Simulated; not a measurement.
# Starting-point dependence of the GW gap of K2CdSe2O6 (R-3m)

How much of the starting functional survives in the G0W0 gap of K2CdSe2O6 (R-3m)?

Calculated with an electronic-structure code; G0W0 on several functionals, plane waves, PAW.

This is a report of a sequence of runs, with most program output left out.

In doubt: masses and optical values from hybrid runs of this build are listed as unsure (steps 6, 7, 8), which bears on the screening that GW takes from such a start.

### 1. Starting point

The structure is trigonal, space group R-3m (No. 166). The conventional cell has a = 5.698 Å, b = 5.698 Å, c = 18.949 Å, α = 90.00°, β = 90.00°, γ = 120.00°. Nearest to K lie 9 O at 2.79 to 3.03 Å. Nearest to Cd lie 6 O at 2.33 Å. Nearest to Se lie 3 O at 1.72 Å. O has 1 Se at 1.72 Å and 1 Cd at 2.33 Å and 3 K at 2.79 to 3.03 Å nearest. Farther neighbours and most contacts between anions are not listed.

Structure file:

```cif
data_structure
_symmetry_space_group_name_H-M 'R-3m:H'
_symmetry_Int_Tables_number 166
_cell_length_a 5.6975
_cell_length_b 5.6975
_cell_length_c 18.9486
_cell_angle_alpha 90.000
_cell_angle_beta 90.000
_cell_angle_gamma 120.000
_cell_volume 532.69
loop_
_atom_site_label
_atom_site_type_symbol
_atom_site_symmetry_multiplicity
_atom_site_Wyckoff_symbol
_atom_site_fract_x
_atom_site_fract_y
_atom_site_fract_z
_atom_site_occupancy
K1 K 6 c 0.00000 0.00000 0.80284 1
Cd1 Cd 3 a 0.00000 0.00000 0.00000 1
Se1 Se 6 c 0.66667 0.33333 0.95631 1
O1 O 18 h 0.82420 0.17580 0.91802 1
```

Geometry: measured cell, ions relaxed with PBE. The runs that relaxed it are not among those shown.

### 2. G0W0 on LDA

G0W0 replaces the xc potential by the self-energy, built once from these orbitals. Only a window of levels is corrected, while the sums run over the empty bands that the input names. This step takes PAW set soft_1 files.

This step: G0W0 on LDA, plane waves, PAW; PAW set soft_1.

The input, input.yaml:

```yaml
crystal:
  lattice:
    - [2.84875, 1.6447265794, 6.3162]
    - [-2.84875, 1.6447265794, 6.3162]
    - [0.0, -3.2894531587, 6.3162]
  atoms:
    - { symbol: K, position: [0.8028368916, 0.8028368916, 0.8028368916] }
    - { symbol: K, position: [0.1971631084, 0.1971631084, 0.1971631084] }
    - { symbol: Cd, position: [0.0, 0.0, 0.0] }
    - { symbol: Se, position: [0.6229802507, 0.6229802507, 0.6229802507] }
    - { symbol: Se, position: [0.3770197493, 0.3770197493, 0.3770197493] }
    - { symbol: O, position: [0.7422192338, 0.269620956, 0.7422192338] }
    - { symbol: O, position: [0.7422192338, 0.7422192338, 0.269620956] }
    - { symbol: O, position: [0.269620956, 0.7422192338, 0.7422192338] }
    - { symbol: O, position: [0.2577807662, 0.730379044, 0.2577807662] }
    - { symbol: O, position: [0.730379044, 0.2577807662, 0.2577807662] }
    - { symbol: O, position: [0.2577807662, 0.2577807662, 0.730379044] }
kpoints:
  mp_grid: { grid: [2, 2, 2] }
hamiltonian:
  xc: lda
  pseudopotentials: { kind: paw, paw: { folder: soft_1 }, xc_functional: pbe }
scf:
  occupations: { method: fixed }
gw:
  n_empty_bands: 403
  ecut_chi: 100
  qp_bands: [v3, c3]
  qp_kpoints: band_edges
  screening: { model: contour_deformation }
```

The run is started by

```console
dft run input.yaml --threads 2 --pin off --max-ram 92160MiB --backend cuda --events-out ev --progress --plain --runs-dir out --devices 1 --max-vram 13GiB
```

Run time: 9.7 s. Hardware: 1 × NVIDIA H100 80GB HBM3 (shared by 6 runs) with 2 threads of AMD EPYC 7R13 (Zen 3), shared host; peak memory 1.4 GiB.

Numbers from this step:

- bands summed: 456
- RPA ε∞ on this mesh (eigenvalues): 2.709, 3.708, 3.708
- plane waves in the screening matrix: 401
- q-points in the mesh: 8
- G0W0 gap on the mesh: 5.695 eV
- k of the valence top: 0, 0, -0.5
- k of the conduction bottom: 0, 0, 0
- starting gap on the mesh: 3.652 eV
- Z at the valence top: 0.7609
- Z at the conduction bottom: 0.8235
- least direct G0W0 gap on the computed points: 5.907 eV

The gap on the mesh goes from 3.65 eV to 5.69 eV, a correction of +2.04 eV. Between the two edge states, bare exchange in place of the xc potential would open the gap by 9.89 eV, and correlation takes back 7.85 eV.

### 3. G0W0 on PBEsol

One-shot GW remembers its start. Another functional's orbitals and levels show by how much.

This step: G0W0 on PBEsol, plane waves, PAW; PAW set soft_1.

Changes to input.yaml since step 2:

```diff
@@ -20,3 +20,3 @@
 hamiltonian:
-  xc: lda
+  xc: pbesol
   pseudopotentials: { kind: paw, paw: { folder: soft_1 }, xc_functional: pbe }
```

The job ended after 9.8 s (1 × NVIDIA H100 80GB HBM3 (shared by 6 runs) with 2 threads; peak memory 1.4 GiB; 13 s of CPU time).

This step gave:

```yaml
bands_summed: 456
rpa_eps_infinity_on_this_mesh_eigenvalues: 2.658, 3.636, 3.636
plane_waves_in_the_screening_matrix: 401
q_points_in_the_mesh: 8
g0w0_gap_on_the_mesh: 5.745 eV
k_of_the_valence_top: 0, 0, -0.5
k_of_the_conduction_bottom: 0, 0, 0
starting_gap_on_the_mesh: 3.742 eV
z_at_the_valence_top: 0.7630
z_at_the_conduction_bottom: 0.8254
least_direct_g0w0_gap_on_the_computed_points: 5.955 eV
```

Against the run with 2×2×2 mesh, 403 empty bands, screening to 100 eV, PAW set soft_1 files on LDA, the gap moves by +0.05 eV, while the start moved by +0.09 eV.

### 4. G0W0 on PBE

This step: G0W0 on PBE, plane waves, PAW; PAW set soft_1.

Changes to input.yaml since step 3:

```diff
@@ -20,4 +20,4 @@
 hamiltonian:
-  xc: pbesol
-  pseudopotentials: { kind: paw, paw: { folder: soft_1 }, xc_functional: pbe }
+  xc: pbe
+  pseudopotentials: { kind: paw, paw: { folder: soft_1 } }
 scf:
```

Run time: 10 s. Hardware: 1 × NVIDIA H100 80GB HBM3 (shared by 6 runs) with 2 threads; peak memory 1.4 GiB; 11 s of CPU time.

Numbers from this step:

```yaml
bands_summed: 456
rpa_eps_infinity_on_this_mesh_eigenvalues: 2.611, 3.543, 3.543
plane_waves_in_the_screening_matrix: 401
g0w0_gap_on_the_mesh: 5.744 eV
k_of_the_valence_top: 0, 0, -0.5
k_of_the_conduction_bottom: 0, 0, 0
starting_gap_on_the_mesh: 3.863 eV
least_direct_g0w0_gap_on_the_computed_points: 5.926 eV
```

Against the run with 2×2×2 mesh, 403 empty bands, screening to 100 eV, PAW set soft_1 files on PBEsol, the gap moves by −0.002 eV, while the start moved by +0.12 eV.

### 5. G0W0 on r2SCAN

This step: G0W0 on r2SCAN, plane waves, PAW; PAW set soft_1.

Changes to input.yaml since step 4:

```diff
@@ -20,3 +20,3 @@
 hamiltonian:
-  xc: pbe
+  xc: r2scan
   pseudopotentials: { kind: paw, paw: { folder: soft_1 } }
```

Wall time 12 s (1 × NVIDIA H100 80GB HBM3 (shared by 6 runs) with 2 threads); peak memory 1.8 GiB; 17 s of CPU time.

This step gave:

```
bands summed                                 : 456
RPA ε∞ on this mesh (eigenvalues)            : 2.463, 3.224, 3.224
plane waves in the screening matrix          : 401
G0W0 gap on the mesh                         : 6.115 eV
k of the valence top                         : 0, 0, -0.5
k of the conduction bottom                   : 0, 0, 0
starting gap on the mesh                     : 4.462 eV
least direct G0W0 gap on the computed points : 6.325 eV
```

Against the run with 2×2×2 mesh, 403 empty bands, screening to 100 eV, PAW set soft_1 files on PBE, the gap moves by +0.37 eV, while the start moved by +0.60 eV.

### 6. G0W0 on HSE06

This step: G0W0 on HSE06, plane waves, PAW; PAW set soft_1.

Changes to input.yaml since step 5:

```diff
@@ -20,3 +20,3 @@
 hamiltonian:
-  xc: r2scan
+  xc: hse06
   pseudopotentials: { kind: paw, paw: { folder: soft_1 } }
```

Run time: 36 s. Hardware: 1 × NVIDIA H100 80GB HBM3 (shared by 6 runs) with 2 threads; peak memory 1.6 GiB.

Numbers from this step:

* bands summed: 456
* RPA ε∞ on this mesh (eigenvalues): 2.316, 2.897, 2.897
* plane waves in the screening matrix: 401
* G0W0 gap on the mesh: 6.608 eV
* k of the valence top: 0, 0, -0.5
* k of the conduction bottom: 0, 0, 0
* starting gap on the mesh: 5.461 eV
* least direct G0W0 gap on the computed points: 6.821 eV

Against the run with 2×2×2 mesh, 403 empty bands, screening to 100 eV, PAW set soft_1 files on r2SCAN, the gap moves by +0.49 eV, while the start moved by +1.00 eV.

### 7. G0W0 on PBE0

This step: G0W0 on PBE0, plane waves, PAW; PAW set soft_1.

Changes to input.yaml since step 6:

```diff
@@ -20,3 +20,3 @@
 hamiltonian:
-  xc: hse06
+  xc: pbe0
   pseudopotentials: { kind: paw, paw: { folder: soft_1 } }
```

Wall time 34 s (1 × NVIDIA H100 80GB HBM3 (shared by 6 runs) with 2 threads); peak memory 1.6 GiB.

This step gave:

```
bands summed                                 : 456
RPA ε∞ on this mesh (eigenvalues)            : 2.251, 2.772, 2.772
plane waves in the screening matrix          : 401
G0W0 gap on the mesh                         : 6.829 eV
k of the valence top                         : 0, 0, -0.5
k of the conduction bottom                   : 0, 0, 0
starting gap on the mesh                     : 6.220 eV
least direct G0W0 gap on the computed points : 7.056 eV
```

Against the run with 2×2×2 mesh, 403 empty bands, screening to 100 eV, PAW set soft_1 files on HSE06, the gap moves by +0.22 eV, while the start moved by +0.76 eV.

### 8. G0W0 on Hartree-Fock

This step: G0W0 on Hartree-Fock, plane waves, PAW; PAW set soft_1.

Changes to input.yaml since step 7:

```diff
@@ -20,3 +20,3 @@
 hamiltonian:
-  xc: pbe0
+  xc: hf
   pseudopotentials: { kind: paw, paw: { folder: soft_1 } }
```

Elapsed: 45 s, on 1 × NVIDIA H100 80GB HBM3 (shared by 6 runs) with 2 threads; peak memory 1.6 GiB; 51 s of CPU time.

This step gave:

```yaml
bands_summed: 456
rpa_eps_infinity_on_this_mesh_eigenvalues: 1.744, 1.913, 1.913
plane_waves_in_the_screening_matrix: 401
g0w0_gap_on_the_mesh: 9.087 eV
k_of_the_valence_top: 0, 0, -0.5
k_of_the_conduction_bottom: 0, 0, 0
starting_gap_on_the_mesh: 13.60 eV
least_direct_g0w0_gap_on_the_computed_points: 9.293 eV
```

Against the run with 2×2×2 mesh, 403 empty bands, screening to 100 eV, PAW set soft_1 files on PBE0, the gap moves by +2.26 eV, while the start moved by +7.38 eV.

### 9. Side by side

All on the 2×2×2 mesh with 403 empty bands and screening to 100 eV. Times are wall times on 1 × NVIDIA H100 80GB HBM3 (shared by 6 runs) with 2 threads of AMD EPYC 7R13 (Zen 3), shared host, good to a factor of about two.

| start | starting gap (eV) | shift (eV) | G0W0 gap (eV) | RPA ε∞ (harmonic mean) | Z (valence, conduction) | time |
| --- | --- | --- | --- | --- | --- | --- |
| LDA | 3.65 | +2.04 | 5.69 | 3.30 | 0.76, 0.82 | 9.7 s |
| PBEsol | 3.74 | +2.00 | 5.75 | 3.24 | 0.76, 0.83 | 9.8 s |
| PBE | 3.86 | +1.88 | 5.74 | 3.17 | 0.76, 0.83 | 10 s |
| r2SCAN | 4.46 | +1.65 | 6.12 | 2.92 | 0.78, 0.84 | 12 s |
| HSE06 | 5.46 | +1.15 | 6.61 | 2.67 | 0.80, 0.86 | 36 s |
| PBE0 | 6.22 | +0.61 | 6.83 | 2.57 | 0.82, 0.86 | 34 s |
| Hartree-Fock | 13.60 | −4.51 | 9.09 | 1.85 | 0.90, 0.92 | 45 s |

The parts of the quasiparticle energy at the two band edges (eV; QP = start + Σx + Σc − Vxc):

| run | edge | start | Σx | Σc | Vxc | Z | QP |
| --- | --- | --- | --- | --- | --- | --- | --- |
| LDA | valence top | 5.15 | -24.52 | 3.66 | -20.19 | 0.76 | 4.48 |
| LDA | conduction bottom | 8.80 | -10.08 | -4.18 | -15.63 | 0.82 | 10.17 |
| PBEsol | valence top | 5.42 | -24.51 | 3.70 | -19.94 | 0.76 | 4.55 |
| PBEsol | conduction bottom | 9.16 | -9.97 | -4.11 | -15.23 | 0.83 | 10.30 |
| PBE | valence top | 5.54 | -24.61 | 3.71 | -20.04 | 0.76 | 4.68 |
| PBE | conduction bottom | 9.40 | -9.93 | -4.08 | -15.04 | 0.83 | 10.42 |
| r2SCAN | valence top | 5.17 | -24.57 | 3.52 | -20.39 | 0.78 | 4.50 |
| r2SCAN | conduction bottom | 9.63 | -9.66 | -4.01 | -14.66 | 0.84 | 10.62 |

### 10. Outcome

- G0W0@LDA: 5.69 eV (start 3.65 eV)
- G0W0@PBEsol: 5.75 eV (start 3.74 eV)
- G0W0@PBE: 5.74 eV (start 3.86 eV)
- G0W0@r2SCAN: 6.12 eV (start 4.46 eV)
- G0W0@HSE06: 6.61 eV (start 5.46 eV)
- G0W0@PBE0: 6.83 eV (start 6.22 eV)
- G0W0@Hartree-Fock: 9.09 eV (start 13.60 eV)
- known limits: not at the basis limit; d shell near the gap, gap tends to lie low; no spin-orbit coupling; coarse k mesh

In words: The starting gaps span 9.95 eV and the G0W0 gaps 3.39 eV. Between LDA and Hartree-Fock, 3.39 eV of the 9.95 eV survives, 34 %. Hartree-Fock screens less than LDA (ε∞ 1.85 against 3.30). Of the 3.39 eV by which its G0W0 gap is higher, the correlation part gives +2.95 eV, and exchange with the one-particle terms, which follow the orbitals, +0.45 eV. On Hartree-Fock the correction is negative: that start lies above its own G0W0 value. The smallest correction, +0.61 eV, is on PBE0, the start nearest to reproducing itself. Bands and cutoff are finite, so the gap is not at the basis limit. The miss can reach some tenths of an eV and take either sign; the mesh is an error of its own. The 2×2×2 mesh is coarse for this cell (its supercell is 14 Å along the shortest edge). The RPA ε∞ on it, from the LDA start, is 2.71 and 3.71; such meshes misread the long-range screening, most where the gap is narrow. The program warns that the mesh is coarse for exact exchange, which bears on the hybrid start's gap. A d shell, filled or nearly so, lies near the gap. One-shot GW converges very slowly in bands there, not always from below, and on a semilocal start the gap tends to come out low; starts rich in exact exchange can overshoot instead. The many-body steps are scalar-relativistic: spin-orbit coupling is not in them.

[Paths, hosts, dates, memory and timing lines, banners, echoed tables and standing remarks are left out of the program output.]

[Logs are printed without paths, hosts, clocks, repeated set-up lines and the standing remarks that a program may print on its own settings, such as how far it seeks lower states.]

[Runs of the session that timed out or met a known fault of the program may be left out.]

[Cells called generated may have been cut or substituted from an entry of the Crystallography Open Database or the Materials Project.]

[Hosts, paths, dates, database ids (printed as entryN), source tags and the programs' standing remarks are cut or masked in the printed files.]
